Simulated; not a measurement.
# P_Zn in ZnS (F-43m), charge −1

Wanted: the geometry of P_Zn at charge −1 in ZnS (F-43m), and the states that it brings. We take a cell of 54 host atoms with 1 Zn taken out and 1 P put in.

Main program and level: unnamed code; plane-wave PAW DFT, r2SCAN; relaxation and single points of a defect supercell at fixed charge in a uniform background.

### Step 1. Set-up

The cell holds 54 atoms: 26 Zn, 27 S and 1 P. Its edges and angles: a = 11.435 Å, b = 11.435 Å, c = 11.435 Å, α = 60.0°, β = 60.0°, γ = 60.0°. It derives from ZnS (space group F-43m). Nearest the centre at fractional (0.667, 0.333, 0.667): P47 at 0.00 Å, S22 at 2.33 Å, S40 at 2.33 Å, S24 at 2.33 Å, S28 at 2.33 Å, Zn11 at 3.81 Å, Zn51 at 3.81 Å, Zn43 at 3.81 Å. The cell carries charge −1.

Coordinates:

```xyz
54
Lattice="0.0000 8.0855 8.0855 8.0855 0.0000 8.0855 8.0855 8.0855 0.0000" Properties=species:S:1:pos:R:3 pbc="T T T"
Zn    0.0000    0.0000    0.0000
S     4.0427    4.0427    4.0427
Zn    2.6952    2.6952    0.0000
S     6.7379    6.7379    4.0427
Zn    5.3903    5.3903    0.0000
S     9.4331    9.4331    4.0427
Zn    2.6952    0.0000    2.6952
S     6.7379    4.0427    6.7379
Zn    5.3903    2.6952    2.6952
S     9.4331    6.7379    6.7379
Zn    8.0855    5.3903    2.6952
S    12.1282    9.4331    6.7379
Zn    5.3903    0.0000    5.3903
S     9.4331    4.0427    9.4331
Zn    8.0855    2.6952    5.3903
S    12.1282    6.7379    9.4331
Zn   10.7806    5.3903    5.3903
S    14.8234    9.4331    9.4331
Zn    0.0000    2.6952    2.6952
S     4.0427    6.7379    6.7379
Zn    2.6952    5.3903    2.6952
S     6.7379    9.4331    6.7379
Zn    5.3903    8.0855    2.6952
S     9.4331   12.1282    6.7379
Zn    2.6952    2.6952    5.3903
S     6.7379    6.7379    9.4331
Zn    5.3903    5.3903    5.3903
S     9.4331    9.4331    9.4331
Zn    8.0855    8.0855    5.3903
S    12.1282   12.1282    9.4331
Zn    5.3903    2.6952    8.0855
S     9.4331    6.7379   12.1282
Zn    8.0855    5.3903    8.0855
S    12.1282    9.4331   12.1282
Zn   10.7806    8.0855    8.0855
S    14.8234   12.1282   12.1282
Zn    0.0000    5.3903    5.3903
S     4.0427    9.4331    9.4331
Zn    2.6952    8.0855    5.3903
S     6.7379   12.1282    9.4331
Zn    5.3903   10.7806    5.3903
S     9.4331   14.8234    9.4331
Zn    2.6952    5.3903    8.0855
S     6.7379    9.4331   12.1282
Zn    5.3903    8.0855    8.0855
S     9.4331   12.1282   12.1282
P     8.0855   10.7806    8.0855
S    12.1282   14.8234   12.1282
Zn    5.3903    5.3903   10.7806
S     9.4331    9.4331   14.8234
Zn    8.0855    8.0855   10.7806
S    12.1282   12.1282   14.8234
Zn   10.7806   10.7806   10.7806
S    14.8234   14.8234   14.8234
```

The host's dielectric constants go in as inputs: 6.09 for the electrons alone, 9.21 with the ions, computed on the host (DFPT, PBEsol, on the r2SCAN cell), and a cell off the functional's own equilibrium shifts the ionic part.

The cell's shortest repeat is 11.4 Å.

### Step 2. Relaxation, r2SCAN

Each atom starts 0.05 Å or so off its site in a random direction: a symmetric start keeps its symmetry, and would miss off-centre moves and Jahn–Teller distortions. Forces are taken at one point at (¼, ¼, ¼). The cell holds 1 electron more than the neutral one, with a uniform background that keeps it neutral on the whole.

A first try with fixed occupations did not converge (80 cycles in all, 2.6 min). This run has a Fermi–Dirac width of 0.01 eV.

File qm1.relax_smeared/input.yaml:

```yaml
crystal:
  lattice:
    - [0.0, 2.69516123, 2.69516123]
    - [2.69516123, 0.0, 2.69516123]
    - [2.69516123, 2.69516123, 0.0]
  atoms:
    - { symbol: Zn, position: [0.0, 0.0, 0.0] }
    - { symbol: S, position: [0.75, 0.75, 0.75] }
  supercell: [3, 3, 3]
  defects: [{ substitution: { at: 46, symbol: P } }]
total_charge: -1
basis:
  ecutwfc: 500
  xc_grid: 2
hamiltonian:
  xc: r2scan
  pseudopotentials: { kind: paw, paw: { folder: soft_1 } }
kpoints:
  mp_grid: { grid: [1, 1, 1], shift: [0.25, 0.25, 0.25] }
scf:
  occupations: { method: fermi_dirac, width: 0.01 }
  max_iter: 80
output:
  forces: true
  charged_corrections: { epsilon: 6.09, static_epsilon: 9.21 }
relax:
  f_tol: 0.02
  max_steps: 80
  random_displacement: { amplitude: 0.05, seed: 3842 }
checkpoint:
  write: "../qm1.relax_smeared.run"
  compress: false
  write_wavefunctions: true
  write_every: 100000
```

Run with:

```console
$ dft run input.yaml --threads 4 --pin off --max-ram 15073MiB --backend cpu --events-out ev --progress --plain --runs-dir out
```

Numbers of over 12 decimals in the logs are rounded to 6 here.

Output:

```text
[... repeated set-up lines and file paths are left out, and long positions are rounded to six places ...]
Engine: dft, aarch64-unknown-linux-gnu
Pseudopotentials: kind: paw
Pseudopotential: Zn, paw, valence charge 12, recommended cutoff 500 eV (meta_gga), soft_1/Zn.paw
Pseudopotential: S, paw, valence charge 6, recommended cutoff 500 eV (meta_gga), soft_1/S.paw
Pseudopotential: P, paw, valence charge 5, recommended cutoff 500 eV (meta_gga), soft_1/P.paw
Functional definition: r2SCAN
  parameter k0 = 0.174
  parameter k1 = 0.065
  parameter a1 = 4.9479
  exchange = r2scan_x(k0 = k0, k1 = k1, a1 = a1)
  correlation = r2scan_c
Crystal: 54 atoms, lattice volume = 1057.178 Å³
Basis set: ecut = 500 eV, 26813 PW (Γ), exchange–correlation on 180×180×180 points (8 copies of the dense FFT grid, shifted against one another)
Bands: 294, of which v1, the nominal top of the filled ones, is band 240 counted from 1 (239 counted from 0)
Symmetry: 1 space group operations
k-points: 1
Non-local potential: Zn, projectors of the file, l = 0: 2, l = 1: 2, l = 2: 3, l = 3: 1
Non-local potential: S, projectors of the file, l = 0: 2, l = 1: 2, l = 2: 1
Non-local potential: P, projectors of the file, l = 0: 2, l = 1: 2, l = 2: 1
PAW form: soft (Blöchl's): semilocal exchange-correlation on the pseudo side does not see the compensation charge
PAW frozen core: Zn, regenerated for the run's functional (the file was generated under x = pbe(κ = 0.804, μ = 0.219515), c = pbe(β = 0.066725))
PAW frozen core: S, regenerated for the run's functional (the file was generated under x = pbe(κ = 0.804, μ = 0.219515), c = pbe(β = 0.066725))
PAW frozen core: P, regenerated for the run's functional (the file was generated under x = pbe(κ = 0.804, μ = 0.219515), c = pbe(β = 0.066725))
PAW one-centre angular grid: Zn, 590 points (default); XC on 160 Gauss nodes
PAW one-centre angular grid: S, 302 points (default); XC on 160 Gauss nodes
PAW one-centre angular grid: P, 302 points (default); XC on 160 Gauss nodes
Initial density: superposition of atomic densities (chi_scale 0.1, normalization cell, long waves kept (reshape's long-wave potential 0.19 eV rms))
Initial wavefunctions: pseudopotential atomic-orbital guess
Functional: x = r2scan, c = r2scan; τ floored in thin density (d = 2e-4 eV/Å³)
SCF iter   1: F=—  HF=-111720.891882 eV  |F-HF|=—  |Δ(HF+E_count)|=         —  Δρ=4.66e-2  dr2=2.00e1  dr2_τ=4.40e-1  ethr=3.10e-3  ⟨swp⟩=7.0  Hψ=1419  notcnv=0  defer=24
preconditioner: auto → Resta (q_TF=auto, 2.392 Å⁻¹)  ε∞=5.7  [insulator: Δε(μ)=0.467 eV  Ē_g=11.571 eV  σ=0.010 eV  W_gap=1.00  n_scr=258 (ndim 8)  ℏωp=25.0 eV  f_vac=0.000  D(μ)=0.00/eV (n_scr^D=0)  ε∞_Penn≈5.7]
SCF iter   2: F=—  HF=-111719.321297 eV  |F-HF|=—  |Δ(HF+E_count)|=    1.57e0  Δρ=1.98e-2  dr2=4.01e0  dr2_τ=9.71e-2  ethr=3.10e-3  ⟨swp⟩=3.0  Hψ=554  notcnv=0  defer=49
SCF iter   3: F=—  HF=-111719.327941 eV  |F-HF|=—  |Δ(HF+E_count)|=   6.64e-3  Δρ=1.32e-2  dr2=2.31e0  dr2_τ=2.47e-2  ethr=8.35e-4  ⟨swp⟩=3.0  Hψ=573  notcnv=0  defer=43
SCF iter   4: F=—  HF=-111719.552434 eV  |F-HF|=—  |Δ(HF+E_count)|=   2.24e-1  Δρ=5.79e-3  dr2=1.11e0  dr2_τ=1.33e-2  ethr=4.82e-4  ⟨swp⟩=4.0  Hψ=351  notcnv=0  defer=43
SCF iter   5: F=—  HF=-111719.453683 eV  |F-HF|=—  |Δ(HF+E_count)|=   9.88e-2  Δρ=3.97e-3  dr2=5.33e-1  dr2_τ=2.15e-3  ethr=2.32e-4  ⟨swp⟩=2.0  Hψ=351  notcnv=0  defer=43
SCF iter   6: F=—  HF=-111719.424818 eV  |F-HF|=—  |Δ(HF+E_count)|=   2.89e-2  Δρ=4.33e-3  dr2=9.86e-1  dr2_τ=7.09e-3  ethr=1.11e-4  ⟨swp⟩=4.0  Hψ=486  notcnv=0  defer=43
SCF iter   7: F=—  HF=-111719.398073 eV  |F-HF|=—  |Δ(HF+E_count)|=   2.67e-2  Δρ=1.79e-3  dr2=5.06e-2  dr2_τ=6.06e-4  ethr=1.11e-4  ⟨swp⟩=2.0  Hψ=340  notcnv=0  defer=43
SCF iter   8: F=—  HF=-111719.397297 eV  |F-HF|=—  |Δ(HF+E_count)|=   7.76e-4  Δρ=1.15e-3  dr2=3.97e-2  dr2_τ=5.38e-4  ethr=1.05e-5  ⟨swp⟩=2.0  Hψ=475  notcnv=0  defer=43
SCF iter   9: F=—  HF=-111719.396116 eV  |F-HF|=—  |Δ(HF+E_count)|=   1.18e-3  Δρ=3.87e-4  dr2=7.35e-3  dr2_τ=6.89e-5  ethr=8.26e-6  ⟨swp⟩=2.0  Hψ=254  notcnv=0  defer=43
SCF iter  10: F=—  HF=-111719.396662 eV  |F-HF|=—  |Δ(HF+E_count)|=   5.46e-4  Δρ=3.15e-4  dr2=1.94e-3  dr2_τ=2.93e-5  ethr=1.53e-6  ⟨swp⟩=2.0  Hψ=253  notcnv=0  defer=43
SCF iter  11: F=—  HF=-111719.396660 eV  |F-HF|=—  |Δ(HF+E_count)|=   2.76e-6  Δρ=2.35e-4  dr2=9.75e-4  dr2_τ=3.53e-6  ethr=4.04e-7  ⟨swp⟩=1.0  Hψ=251  notcnv=0  defer=43
SCF iter  12: F=—  HF=-111719.396624 eV  |F-HF|=—  |Δ(HF+E_count)|=   3.53e-5  Δρ=8.19e-5  dr2=8.51e-5  dr2_τ=5.32e-7  ethr=2.03e-7  ⟨swp⟩=2.0  Hψ=254  notcnv=0  defer=43
SCF iter  13: F=-111719.396614 eV  HF=-111719.396620 eV  |F-HF|=5.48e-6  |Δ(HF+E_count)|=   4.32e-6  Δρ=2.16e-5  dr2=9.64e-6  dr2_τ=1.57e-7  ethr=2.08e-9  ⟨swp⟩=4.0  Hψ=1272  notcnv=0
SCF 1 converged in 13 iterations: F = -111719.396614 eV  dr2 = 9.64e-6
  greatest PAW one-centre occupation: 0.984 electrons in one spin orbital (limit 2), on the Zn atom at site 26 (counted from 0), in its partial waves of l = 2
relax step   1: F+E_penalty+E_count = -111719.39661442 eV  Δ(F+E_penalty+E_count) = +0.000e0 eV  max|allowed force component| = 2.681e0 eV/Å  Δτ_max = 0.0000 Å  (13 SCF iters, dr2 threshold 1.00e-5 eV, accepted)
[... the SCF cycles and remarks between the steps are left out from here to the last step ...]
relax step   2: F+E_penalty+E_count = -111720.67769318 eV  Δ(F+E_penalty+E_count) = -1.281e0 eV  max|allowed force component| = 3.203e0 eV/Å  Δτ_max = 0.1947 Å  (7 SCF iters, dr2 threshold 1.00e-4 eV, accepted)
relax step   3: F+E_penalty+E_count = -111721.48287461 eV  Δ(F+E_penalty+E_count) = -8.052e-1 eV  max|allowed force component| = 1.395e0 eV/Å  Δτ_max = 0.1959 Å  (6 SCF iters, dr2 threshold 1.00e-4 eV, accepted)
relax step   4: F+E_penalty+E_count = -111721.89951397 eV  Δ(F+E_penalty+E_count) = -4.166e-1 eV  max|allowed force component| = 1.039e0 eV/Å  Δτ_max = 0.1929 Å  (7 SCF iters, dr2 threshold 1.00e-4 eV, accepted)
relax step   5: F+E_penalty+E_count = -111722.16648248 eV  Δ(F+E_penalty+E_count) = -2.670e-1 eV  max|allowed force component| = 7.705e-1 eV/Å  Δτ_max = 0.1951 Å  (6 SCF iters, dr2 threshold 1.00e-4 eV, accepted)
relax step   6: F+E_penalty+E_count = -111722.33096473 eV  Δ(F+E_penalty+E_count) = -1.645e-1 eV  max|allowed force component| = 7.258e-1 eV/Å  Δτ_max = 0.1963 Å  (6 SCF iters, dr2 threshold 1.00e-4 eV, accepted)
relax step   7: F+E_penalty+E_count = -111722.40925582 eV  Δ(F+E_penalty+E_count) = -7.829e-2 eV  max|allowed force component| = 2.888e-1 eV/Å  Δτ_max = 0.1302 Å  (6 SCF iters, dr2 threshold 1.00e-4 eV, accepted)
[...]
relax step  17: F+E_penalty+E_count = -111722.52924380 eV  Δ(F+E_penalty+E_count) = -1.326e-2 eV  max|allowed force component| = 1.029e-1 eV/Å  Δτ_max = 0.0812 Å  (6 SCF iters, dr2 threshold 7.84e-6 eV, accepted)
relax step  18: F+E_penalty+E_count = -111722.54825634 eV  Δ(F+E_penalty+E_count) = -1.901e-2 eV  max|allowed force component| = 2.285e-1 eV/Å  Δτ_max = 0.1939 Å  (6 SCF iters, dr2 threshold 1.06e-5 eV, accepted)
relax step  19: F+E_penalty+E_count = -111722.55926556 eV  Δ(F+E_penalty+E_count) = -1.101e-2 eV  max|allowed force component| = 8.782e-2 eV/Å  Δτ_max = 0.0306 Å  (5 SCF iters, dr2 threshold 5.22e-5 eV, accepted)
relax step  20: F+E_penalty+E_count = -111722.56176177 eV  Δ(F+E_penalty+E_count) = -2.496e-3 eV  max|allowed force component| = 1.232e-1 eV/Å  Δτ_max = 0.1510 Å  (7 SCF iters, dr2 threshold 1.14e-6 eV, accepted)
relax step  21: F+E_penalty+E_count = -111722.56799107 eV  Δ(F+E_penalty+E_count) = -6.229e-3 eV  max|allowed force component| = 6.037e-2 eV/Å  Δτ_max = 0.0329 Å  (6 SCF iters, dr2 threshold 2.24e-6 eV, accepted)
relax step  22: F+E_penalty+E_count = -111722.56675448 eV  Δ(F+E_penalty+E_count) = +1.237e-3 eV  max|allowed force component| = 6.489e-2 eV/Å  Δτ_max = 0.0527 Å  (7 SCF iters, dr2 threshold 8.75e-7 eV, rejected (line search))
relax step  23: F+E_penalty+E_count = -111722.57063258 eV  Δ(F+E_penalty+E_count) = -2.642e-3 eV  max|allowed force component| = 3.478e-2 eV/Å  Δτ_max = 0.0245 Å  (9 SCF iters, accepted)
relax step  24: F+E_penalty+E_count = -111722.57077637 eV  Δ(F+E_penalty+E_count) = -1.438e-4 eV  max|allowed force component| = 5.103e-2 eV/Å  Δτ_max = 0.0303 Å  (7 SCF iters, accepted)
relax step  25: F+E_penalty+E_count = -111722.57159222 eV  Δ(F+E_penalty+E_count) = -8.159e-4 eV  max|allowed force component| = 1.878e-2 eV/Å  Δτ_max = 0.0106 Å  (5 SCF iters, dr2 threshold 8.64e-7 eV, accepted)
iter 1 solved again at ethr=1.54e-10 eV; its pass at ethr=3.10e-3 eV (dr2=7.38e-7 eV) is discarded
SCF iter   1: F=—  HF=-111722.571592 eV  |F-HF|=—  |Δ(HF+E_count)|=         —  Δρ=8.02e-6  dr2=7.38e-7  dr2_τ=1.29e-8  ethr=1.54e-10  ⟨swp⟩=1.0  Hψ=819  notcnv=0  defer=50
SCF iter   2: F=—  HF=-111722.571592 eV  |F-HF|=—  |Δ(HF+E_count)|=   2.43e-7  Δρ=5.24e-6  dr2=3.54e-7  dr2_τ=4.64e-9  ethr=1.54e-10  ⟨swp⟩=2.0  Hψ=457  notcnv=0  defer=50
SCF iter   3: F=-111722.571592 eV  HF=-111722.571592 eV  |F-HF|=1.23e-7  |Δ(HF+E_count)|=   2.45e-7  Δρ=3.89e-6  dr2=9.50e-8  dr2_τ=9.91e-10  ethr=2.08e-11  ⟨swp⟩=3.0  Hψ=1235  notcnv=0
SCF 26 converged in 3 iterations: F = -111722.571592 eV  dr2 = 9.50e-8
relax step  26: F+E_penalty+E_count = -111722.57159231 eV  Δ(F+E_penalty+E_count) = -8.344e-8 eV  max|allowed force component| = 1.868e-2 eV/Å  Δτ_max = 0.0000 Å  (3 SCF iters, accepted)
NSCF: frozen V_eff on 1 k-points
the band table was solved once a step of the walk had ended and its energy, with any forces and stress, was formed, with the checks that follow a solve (1330 applications of the Hamiltonian). They found nothing against the state; [...]
iter 1 solved again at ethr=1.99e-11 eV; its pass at ethr=3.10e-3 eV (dr2=9.53e-8 eV) is discarded
SCF iter   1: F=—  HF=-111722.571592 eV  |F-HF|=—  |Δ(HF+E_count)|=         —  Δρ=3.89e-6  dr2=9.53e-8  dr2_τ=9.93e-10  ethr=1.99e-11  ⟨swp⟩=1.0  Hψ=819  notcnv=0
SCF iter   2: F=-111722.571592 eV  HF=-111722.571592 eV  |F-HF|=1.22e-8  |Δ(HF+E_count)|=   2.98e-8  Δρ=1.38e-6  dr2=1.92e-8  dr2_τ=4.57e-10  ethr=1.99e-11  ⟨swp⟩=5.0  Hψ=1106  notcnv=0
SCF 27 converged in 2 iterations: F = -111722.571592 eV  dr2 = 1.92e-8
NSCF: frozen V_eff on 1 k-points
the band table was solved once a step of the walk had ended and its energy, with any forces and stress, was formed, with the checks that follow a solve (912 applications of the Hamiltonian). They found nothing against the state; [...]
SCF converged after 2 iterations
Free energy (F): -111722.571592 eV
Harris-Foulkes:  -111722.571592 eV  (|F-HF|=1.22e-8)
Internal energy: -111722.571592 eV  (E = F + TS)
E sigma→0 (E₀):  -111722.571592 eV
Fermi energy:    7.712703 eV
--- Per-component energies (eV) ---
  E_band       = -38.766903
  E_kinetic    = 6745.221207
  E_local      = -59755.437241  (includes V_loc(G=0)·N_el)
  E_nonlocal   = 22453.967925
  E_hartree    = 22892.777345
  E_xc         = -4165.442909
  E_vxc        = -3822.285196  (∫ρ·V_xc dr)
  E_paw        = -67054.510942  (= ΣΔE_a)
  E_vpaw       = -11631.230283  (= ΣTr[D̂ρ^β])
  E_aug_tail   = 0.001856  (compensation charges beyond the density's cutoff)
  E_vtau       = 185.440259  (kinetic-family band-sum trace: ∫τ·v_τ [+ j·A + Jᵃ·Aᵃ] dr)
  E_ewald      = -32831.346252
  E_core_change = -7.802582  (= ΣΔE_core)
  E_smearing   = -0.000000  (= −TS)
  E_closure    = 0.000000  (closes the sum)
  E_deformation_potential = -11.923416  (in the stress; not in F)
  Σ components = -111722.571592   (vs F -111722.571592, Δ=0.00e0)
--- Forces (eV/Å), atoms counted from 1 ---
  atom   1  Zn    -0.00034008    -0.00100644    -0.00034594
  atom   2  S     -0.00645725     0.00542706    -0.00191355
  [... 8 atoms left out ...]
  atom  11  Zn    -0.00407935    -0.00472257    -0.00251981
  [... 10 atoms left out ...]
  atom  22  S     -0.00296690    -0.00517549     0.00228714
  [... 1 atom left out ...]
  atom  24  S      0.01494174     0.00151891    -0.01796162
  atom  25  Zn     0.01016205    -0.00225891    -0.00600037
  [... 2 atoms left out ...]
  atom  28  S     -0.00639528     0.00634748     0.00002306
  [... 6 atoms left out ...]
  atom  35  Zn     0.00070497    -0.00061025     0.00306400
  [... 4 atoms left out ...]
  atom  40  S     -0.01867184     0.00710683     0.00840162
  [... 2 atoms left out ...]
  atom  43  Zn    -0.00213274     0.00005346     0.00596319
  [... 3 atoms left out ...]
  atom  47  P      0.01499714    -0.01574373     0.01272553
  [... 5 atoms left out ...]
  atom  53  Zn    -0.00303449    -0.00217542     0.00108634
  [... 1 atom left out ...]
  max |Σ_I F_I| component: 1.26e-3 eV/Å
--- Charged-cell corrections in eV (Makov–Payne, q = -1.000 e, ε = 9.210) ---
  F (periodic)     = -111722.571592  (uncorrected; the corrections below are reported, never added to it)
  E_corr1          = +0.221642  (monopole, q²α_M/2εL)
  F Makov-Payne    = -111722.349950  (F + E_corr1; no measured alignment; for a localised charge, not one spread in a band: unchecked)
  no potential alignment in this run, which stands beside a crystal: run the host's input off dft write-host-input, and read the two finished runs by dft place-levels (neither reads a slab, a wire or a sheet, whose cell leaves a vacuum)
--- Band table (eV) ---
  k-point 0: bands = ["-8.2518", "-7.8970", "-7.6925", "-7.5466", [... 286 left out ...] "12.7254", "12.7726", "12.8458", "12.9360"]
--- Relaxed structure (26 steps of the walk, 25 accepted, 0 SCFs on fresh bases) ---
  F+E_penalty+E_count = -111722.57159231 eV   max|allowed force component| = 1.868e-2 eV/Å
  atoms:
    - { symbol: Zn, position: [0.000221, 0.000110, -0.001649] }
    - { symbol: S, position: [0.261128, 0.253337, 0.241567] }
    [... 8 atoms left out ...]
    - { symbol: Zn, position: [0.011702, 0.338392, 0.655666] }
    [... 10 atoms left out ...]
    - { symbol: S, position: [0.596040, 0.242453, 0.589927] }
    [... 1 atom left out ...]
    - { symbol: S, position: [0.574338, 0.235833, 0.934954] }
    - { symbol: Zn, position: [0.330373, 0.339533, -0.004781] }
    [... 2 atoms left out ...]
    - { symbol: S, position: [0.577560, 0.584926, 0.584003] }
    [... 6 atoms left out ...]
    - { symbol: Zn, position: [0.336610, 0.683354, 0.655870] }
    [... 4 atoms left out ...]
    - { symbol: S, position: [0.972191, 0.248177, 0.545912] }
    [... 2 atoms left out ...]
    - { symbol: Zn, position: [0.665076, 0.330816, -0.000679] }
    [... 3 atoms left out ...]
    - { symbol: P, position: [0.718081, 0.252627, 0.692869] }
    [... 5 atoms left out ...]
    - { symbol: Zn, position: [0.662393, 0.664220, 0.661294] }
    [... 1 atom left out ...]
```

Run time: 13 min. Hardware: 4 threads of Arm Neoverse V1, shared host; peak memory 2.9 GiB.

Relaxation path (22 of 26):

| step | energy less that of the first step (eV) | largest force component (eV/Å) |
| --- | --- | --- |
| 1 | 0.0000 | 2.6810 |
| 2 | -1.2811 | 3.2035 |
| 3 | -2.0863 | 1.3952 |
| 5 | -2.7699 | 0.7705 |
| 6 | -2.9344 | 0.7258 |
| 7 | -3.0126 | 0.2888 |
| 8 | -3.0559 | 0.2071 |
| 9 | -3.0881 | 0.1410 |
| 11 | -3.1023 | 0.0368 |
| 12 | -3.1034 | 0.0370 |
| 13 | -3.1044 | 0.0218 |
| 14 | -3.1053 | 0.0244 |
| 15 | -3.1103 | 0.0626 |
| 16 | -3.1194 | 0.0885 |
| 18 | -3.1516 | 0.2285 |
| 19 | -3.1627 | 0.0878 |
| 20 | -3.1651 | 0.1232 |
| 21 | -3.1714 | 0.0604 |
| 22 | -3.1701 | 0.0649 |
| 24 | -3.1742 | 0.0510 |
| 25 | -3.1750 | 0.0188 |
| 26 | -3.1750 | 0.0187 |

Relaxation step 22 was tried and not accepted.

The atoms that moved most (Å, from the sites as typed, ahead of the random displacement, the mean shift of all atoms taken out):

| atom | dx | dy | dz | length |
| --- | --- | --- | --- | --- |
| P47 | -0.434 | 0.624 | -0.242 | 0.798 |
| Zn5 | 0.449 | -0.441 | -0.360 | 0.725 |
| S40 | -0.311 | 0.143 | 0.429 | 0.549 |
| Zn9 | -0.093 | -0.092 | 0.196 | 0.235 |
| S24 | 0.040 | 0.072 | -0.192 | 0.209 |
| S16 | 0.133 | -0.109 | -0.089 | 0.194 |
| Zn35 | 0.054 | -0.064 | 0.156 | 0.178 |
| Zn37 | 0.031 | 0.064 | -0.142 | 0.159 |

The largest force component ends at 0.0187 eV/Å, within the tolerance of 0.02 eV/Å. The energy fell by 3.17 eV, counted from the randomly displaced start.

Neighbours of P47 at the end:

| atom | distance (Å) |
| --- | --- |
| S22 | 2.300 |
| S24 | 2.374 |
| Zn5 | 2.440 |
| S40 | 2.515 |
| S28 | 3.120 |
| Zn37 | 3.393 |
| Zn41 | 3.483 |
| Zn11 | 3.723 |
| Zn43 | 3.730 |
| S54 | 3.734 |

(Continued in part 2 of 2.)

[Logs are printed without paths, hosts, clocks, repeated set-up lines and the standing remarks that a program may print on its own settings, such as how far it seeks lower states.]

[Hosts, paths, dates, database ids (printed as entryN), source tags and the programs' standing remarks are cut or masked in the printed files.]

[A defect's name tells the site on which it was built; relaxed atoms can leave that site.]

[For some hosts the program warned that the k-mesh of the response run may be too coarse for force constants and the static dielectric constant; such warnings are not shown here.]
